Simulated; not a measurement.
# YbCu4Ni (F-43m): phonon-mediated transition temperature, part 2 of 2

What Tc do the phonons of YbCu4Ni (F-43m) give, and how does it depend on μ*? The cell shown first is a relaxed one, from steps not shown here.

DFT PBEsol, scalar-relativistic, plane waves, PAW; PAW set soft_1.

So far, log mean phonon energy ħω_log (meV): step 2 (coupling and resistivity: q 2×2×2, k 6×6×6, scattering 8×8×8) 11.2.

**3. Electron–phonon run: scattering mesh 16×16×16**

The next rung changes the scattering mesh, which samples the Fermi surface.

The input, input.yaml:

```yaml
crystal:
  lattice:
    - [0.0, 3.4288850667, 3.4288850667]
    - [3.4288850667, 0.0, 3.4288850667]
    - [3.4288850667, 3.4288850667, 0.0]
  atoms:
    - { symbol: Yb, position: [0.0, 0.0, 0.0] }
    - { symbol: Cu, position: [0.3760128008, 0.3760128008, 0.3760128008] }
    - { symbol: Cu, position: [0.8719615977, 0.3760128008, 0.3760128008] }
    - { symbol: Cu, position: [0.3760128008, 0.3760128008, 0.8719615977] }
    - { symbol: Cu, position: [0.3760128008, 0.8719615977, 0.3760128008] }
    - { symbol: Ni, position: [0.75, 0.75, 0.75] }
kpoints:
  mp_grid: { grid: [6, 6, 6] }
hamiltonian:
  xc: pbesol
  pseudopotentials: { kind: paw, paw: { folder: soft_1 }, xc_functional: pbe }
scf:
  occupations: { method: methfessel_paxton, width: 0.2 }
output:
  eigenvalues: true
phonons:
  method: dfpt
  qmesh: [2, 2, 2]
  temperatures: { t_max: 1000, t_step: 50 }
  qpath:
    path:
      - [[0.0, 0.0, 0.0], [-0.5, -0.5, 0.0], [-0.375, -0.375, 0.25]]
      - [[-0.375, 0.0, 0.375], [0.0, 0.0, 0.0], [0.0, 0.0, 0.5], [-0.5, -0.25, 0.25], [-0.5, -0.5, 0.0]]
    npoints: 10
  electrical_resistivity:
    mesh: [16, 16, 16]
    temperatures: [20.0, 50.0, 80.0, 100.0, 150.0, 200.0, 273.0, 300.0, 400.0, 500.0, 600.0, 800.0]
  superconductivity: { mesh: [16, 16, 16] }
```

Run with:

```console
$ dft run input.yaml --threads 8 --pin off --max-ram 20480MiB --backend cpu --events-out ev --progress --plain --runs-dir out
```

Numbers of over 12 decimals in the logs are rounded to 6 here.

The program printed:

```text
[...]
Crystal: 6 atoms, lattice volume = 80.629 Å³
Basis set: ecut = 420 eV, 1591 PW (Γ), exchange–correlation on 72×72×72 points (8 copies of the dense FFT grid, shifted against one another)
Bands: 71, of which v1, the nominal top of the filled ones, is band 59 counted from 1 (58 counted from 0)
Symmetry: 24 space group operations
k-points: 16 of 216 (time reversal used)
[...]
SCF iter   1: F=—  HF=-45849.377188 eV  |F-HF|=—  |Δ(HF+E_count)|=         —  Δρ=4.50e-1  dr2=1.25e2  ethr=3.10e-3  ⟨swp⟩=5.9  Hψ=4704  notcnv=0  defer=5
[...]
SCF iter  18: F=-45837.318603 eV  HF=-45837.318603 eV  |F-HF|=0.00e0  |Δ(HF+E_count)|=  1.46e-11  S|Δr|=    0.00e0  Δρ=6.71e-8  dr2=2.24e-12  ethr=1.00e-12  ⟨swp⟩=15.2  Hψ=7909  notcnv=0
SCF 1 converged in 18 iterations: F = -45837.318603 eV  dr2 = 2.24e-12
[...]
SCF iter   2: F=-45837.318603 eV  HF=-45837.318603 eV  |F-HF|=7.28e-12  |Δ(HF+E_count)|=  6.55e-11  S|Δr|=    0.00e0  Δρ=6.34e-8  dr2=1.40e-12  ethr=1.00e-12  ⟨swp⟩=10.8  Hψ=6708  notcnv=0
SCF 2 converged in 2 iterations: F = -45837.318603 eV  dr2 = 1.40e-12
[...]
NSCF: frozen V_eff on 16 k-points
[...]
SCF iter   1: F=—  HF=-45849.377188 eV  |F-HF|=—  |Δ(HF+E_count)|=         —  Δρ=4.50e-1  dr2=1.25e2  ethr=3.10e-3  ⟨swp⟩=5.9  Hψ=4704  notcnv=0  defer=5
[...]
SCF iter  18: F=-45837.318603 eV  HF=-45837.318603 eV  |F-HF|=2.18e-11  |Δ(HF+E_count)|=  1.46e-11  S|Δr|=    0.00e0  Δρ=6.70e-8  dr2=2.24e-12  ethr=1.00e-12  ⟨swp⟩=4.2  Hψ=3751  notcnv=0
SCF 3 converged in 18 iterations: F = -45837.318603 eV  dr2 = 2.24e-12
[...]
SCF converged after 18 iterations
[...]
Free energy (F): -45837.318603 eV
[...]
Internal energy: -45837.414803 eV  (E = F + TS)
E sigma→0 (E₀):  -45837.342653 eV
Entropy (-TS):   0.096199 eV (16.033 meV/atom)
Fermi energy:    16.569389 eV
[...]
--- Band table (eV; the first three rows and the last of 16) ---
  k-point 0: bands = [... 55 lower, 16.3528, 16.3528, 16.7423, 16.7423, 16.7423, 16.7514, 18.8950, 18.8950, ... 8 higher]
  k-point 1: bands = [... 55 lower, 16.3632, 16.3659, 16.3659, 16.8149, 16.8149, 17.2425, 18.8812, 18.8812, ... 8 higher]
  k-point 2: bands = [... 55 lower, 16.3772, 16.3777, 16.3777, 17.0503, 17.0503, 17.2362, 19.0458, 19.0458, ... 8 higher]
  k-point 15: bands = [... 55 lower, 16.3879, 16.3916, 16.3997, 16.4348, 16.4399, 17.9748, 19.3251, 20.0930, ... 8 higher]
[...]
ASR residual: 3.495e-5 → 0.000e0 eV/Å²; symmetrization residual: 1.104e-7 eV/Å²
  ASR residual per site (eV/Å²): 2.79e-7 2.28e-5 2.28e-5 2.28e-5 2.28e-5 3.49e-5
[...]
--- Phonons (arbitrary-q DFPT): 3 irreducible q on the 2×2×2 mesh ---
[...]
interpolated dispersion: 62 rows × 18 modes
[...]
--- Electrical resistivity: potentials and phonons of a 2×2×2 supercell ---
[...]
at the Fermi level of each mesh (of a tensor a third of its trace):
[...]
16×16×16                     1.9417              3.6142    0.1518    0.1700          11.232
          8×8×8                     1.9281              2.6165    0.1361    0.1449          11.198
          4×4×4                     1.5731              1.3732    0.2561    0.2812          12.465
  resistivity on the deck's mesh, µΩ·cm:
[...]
20.00     6.8693e-2              no     6.8693e-2     6.8693e-2     6.8693e-2       1.1788e-1         7.0017e-2
     50.00      1.2986e0              no      1.2986e0      1.2986e0      1.2986e0        1.4821e0          1.2342e0
     80.00      3.0396e0              no      3.0396e0      3.0396e0      3.0396e0        3.2283e0          2.8710e0
    100.00      4.1987e0              no      4.1987e0      4.1987e0      4.1987e0        4.3987e0          3.9669e0
    150.00      7.0122e0              no      7.0122e0      7.0122e0      7.0122e0        7.2801e0          6.6336e0
    200.00      9.7589e0              no      9.7589e0      9.7589e0      9.7589e0        1.0136e1          9.2400e0
    273.00      1.3767e1              no      1.3767e1      1.3767e1      1.3767e1        1.4373e1          1.3047e1
    300.00      1.5269e1              no      1.5269e1      1.5269e1      1.5269e1        1.5984e1          1.4475e1
    400.00      2.0985e1              no      2.0985e1      2.0985e1      2.0985e1        2.2236e1          1.9923e1
    500.00      2.7049e1              no      2.7049e1      2.7049e1      2.7049e1        2.9067e1          2.5724e1
    600.00      3.3585e1              no      3.3585e1      3.3585e1      3.3585e1        3.6618e1          3.1996e1
    800.00      4.8473e1              no      4.8473e1      4.8473e1      4.8473e1        5.4292e1          4.6349e1
[...]
vibrations of 8 cells: unjudged by the run; compare a larger repeat
[...]
--- Superconductivity: potentials and phonons of a 2×2×2 supercell ---
           mesh         λ    ħω_log (meV)  μ* declared at (meV)
       16×16×16    0.1518          11.232               13.437
          8×8×8    0.1361          11.198               13.282
          4×4×4    0.2561          12.465               14.762
  λ by the species' shares of the modes' patterns: Yb 0.0352, Cu 0.0582, Ni 0.0584
[...]
0.08      0.000         0.000    none_found    none_found    none_found    none_found     none_found
      0.10      0.000         0.000    none_found    none_found    none_found    none_found     none_found
      0.12      0.000         0.000    none_found    none_found    none_found    none_found     none_found
      0.13      0.000         0.000    none_found    none_found    none_found    none_found     none_found
      0.14          -             -    none_found    none_found    none_found    none_found     none_found
      0.16          -             -    none_found    none_found    none_found    none_found     none_found
      0.20          -             -    none_found    none_found    none_found    none_found     none_found
  none_found: no transition down to 0.1 K
[...]
vibrations of 8 cells: unjudged by the run; compare a larger repeat
[...]
```

Wall time 14 min (8 threads of Intel Xeon at 2.70GHz, shared host); peak memory 10 GiB; 1.6 h of CPU time.

Numbers from this step:

| Quantity | Value |
| --- | --- |
| resistivity at 300 K | 15.27 μΩ cm |
| coupling constant λ | 0.1518 |
| density of states at the Fermi level | 1.942 states/eV a spin and cell |
| log mean phonon energy ħω_log | 11.23 meV |
| transport coupling constant λ_tr | 0.17, 0.17, 0.17 (xx, yy, zz) |
| Drude plasma energy | 3.614, 3.614, 3.614 eV (xx, yy, zz) |
| resistivity times mean free path | 12.99, 12.99, 12.99 × 10⁻¹⁶ Ω m² (xx, yy, zz) |
| second-moment phonon energy ħω₂ | 13.44 meV |

An empty cell: under 1 mK by a formula, or no transition down to the floor of the Eliashberg search. Transition temperatures:

```
  μ*  McMillan Tc (K)  Allen–Dynes Tc (K)
0.08                -                   -
 0.1                -                   -
0.12                -                   -
0.13                -                   -
0.14                -                   -
0.16                -                   -
 0.2                -                   -
```

The Eliashberg function α²F has structure finer than the step of the table below, so its rows give means over 2 meV, whole bins alone (the curve runs from 0.163 to 41.6 meV). Peaks (meV: height): α²F 8.0: 0.106, 9.6: 0.119, 10.9: 0.220, 12.9: 0.119, 16.5: 0.0434, 23.0: 0.0392; α²F tr 8.0: 0.122, 9.6: 0.135, 10.9: 0.275, 12.9: 0.135, 23.0: 0.0446.

Eliashberg function α²F against phonon energy; means over each step:

```
phonon energy (meV)      α²F   α²F tr
                  2   1.5e-4   1.4e-4
                  4  0.00225  0.00240
                  6   0.0116   0.0134
                  8   0.0706   0.0809
                 10   0.0969    0.105
                 12   0.0717   0.0868
                 14   0.0518   0.0570
                 16   0.0243   0.0235
                 18   0.0279   0.0271
                 20   0.0163   0.0160
                 22   0.0267   0.0297
                 24   0.0144   0.0172
                 26  0.00672  0.00784
                 28   0.0174   0.0209
                 30  0.00651  0.00750
                 32  0.00702  0.00806
                 34  0.00223  0.00250
                 36  0.00266  0.00321
                 38  0.00453  0.00553
                 40  0.00201  0.00234
```

The Eliashberg function α²F has structure finer than the step of the table below, so its rows give means over 1 meV, whole bins alone (the curve runs from 0.163 to 41.6 meV). Peaks (meV: height): α²F 8.0: 0.106, 9.6: 0.119, 10.9: 0.220, 12.9: 0.119; Yb 8.0: 0.0401, 9.6: 0.0228, 10.9: 0.029, 12.9: 0.0415; Cu 10.9: 0.0544, 12.9: 0.0513, 22.3: 0.0308, 23.0: 0.035; Ni 8.6: 0.0567, 9.6: 0.087, 10.9: 0.137, 12.9: 0.026.

Eliashberg function α²F against phonon energy; means over each step:

```
phonon energy (meV)      α²F       Yb       Cu       Ni
                  1   1.6e-6        0        0        0
                  2   1.1e-4   2.2e-5   5.7e-5   2.7e-6
                  3   6.0e-4   2.1e-4   3.0e-4   9.0e-5
                  4  0.00211   7.9e-4   9.5e-4   3.1e-4
                  5  0.00489  0.00194  0.00207   9.1e-4
                  6   0.0104  0.00422  0.00385  0.00239
                  7   0.0298   0.0120  0.00823  0.00965
                  8   0.0850   0.0315   0.0142   0.0394
                  9   0.0742   0.0180  0.00615   0.0501
                 10   0.0753   0.0118  0.00830   0.0552
                 11    0.153   0.0206   0.0382   0.0942
                 12   0.0342  0.00809   0.0111   0.0151
                 13   0.0826   0.0289   0.0389   0.0148
                 14   0.0448  0.00851   0.0345  0.00182
                 15   0.0227  0.00405   0.0182   4.2e-4
                 16   0.0230  0.00509   0.0175   3.4e-4
                 17   0.0299  0.00744   0.0220   4.0e-4
                 18   0.0278  0.00582   0.0217   2.1e-4
                 19   0.0251  0.00361   0.0213   1.1e-4
                 20   0.0137  0.00164   0.0120   1.1e-5
                 21   0.0174  0.00196   0.0155        0
                 22   0.0286  0.00265   0.0259        0
                 23   0.0295  0.00282   0.0267        0
                 24   0.0140  0.00113   0.0129        0
                 25        0        0        0        0
                 26  0.00505   1.2e-5  0.00500        0
                 27   0.0181   2.2e-4   0.0178        0
                 28   0.0192   3.3e-4   0.0188        0
                 29  0.00919   1.7e-4  0.00896        0
                 30  0.00585   6.7e-5  0.00577        0
                 31  0.00800   1.6e-5  0.00796        0
                 32  0.00724        0  0.00724        0
                 33  0.00497        0  0.00497        0
                 34  0.00226        0  0.00226        0
                 35   1.4e-4        0   1.4e-4        0
                 36  0.00308        0  0.00305        0
                 37  0.00435        0  0.00432        0
                 38  0.00473        0  0.00473        0
                 39  0.00353        0  0.00353        0
                 40  0.00199        0  0.00199        0
                 41   8.4e-4        0   8.4e-4        0
```

**4. Results**

```json
{
 "meshes": "q 2×2×2, k 6×6×6, scattering 16×16×16",
 "coupling constant λ": "0.152",
 "log mean phonon energy ħω_log": "11.2 meV"
}
```

In words: In the last run (PBEsol, q 2×2×2, k 6×6×6, scattering 16×16×16), with λ = 0.15 and ħω_log = 11.2 meV, Tc at μ* = 0.13 is under 1 mK by the formulas. In that run Allen and Dynes's formula gives no transition above 0.05 K at μ* = 0.10 or more. By the run's own test λ is not converged in the fine mesh: it moves by 10 % between the two finest, and by up to 88 % in the other runs. The run's transport test calls it not converged in the mesh; ρ(300 K) moves by 49 % in the component that moves most. The runs are not spin-polarised; where the real material orders magnetically, these values do not describe it. These meshes are coarse. Over the runs, λ takes the values 0.136 and 0.152, in the order shown. In this family the pairing and the mass enhancement may come from spin or valence fluctuations and not from phonons. μ* is a typed number, phonons are harmonic, and spin fluctuations are left out; with λ this near or under μ*(1 + 0.62 λ), the formulas give Tc only to its order of magnitude, or none.

[Logs are printed without paths, hosts, clocks, repeated set-up lines and the standing remarks that a program may print on its own settings, such as how far it seeks lower states.]

[Hosts, paths, dates, database ids (printed as entryN), source tags and the programs' standing remarks are cut or masked in the printed files.]
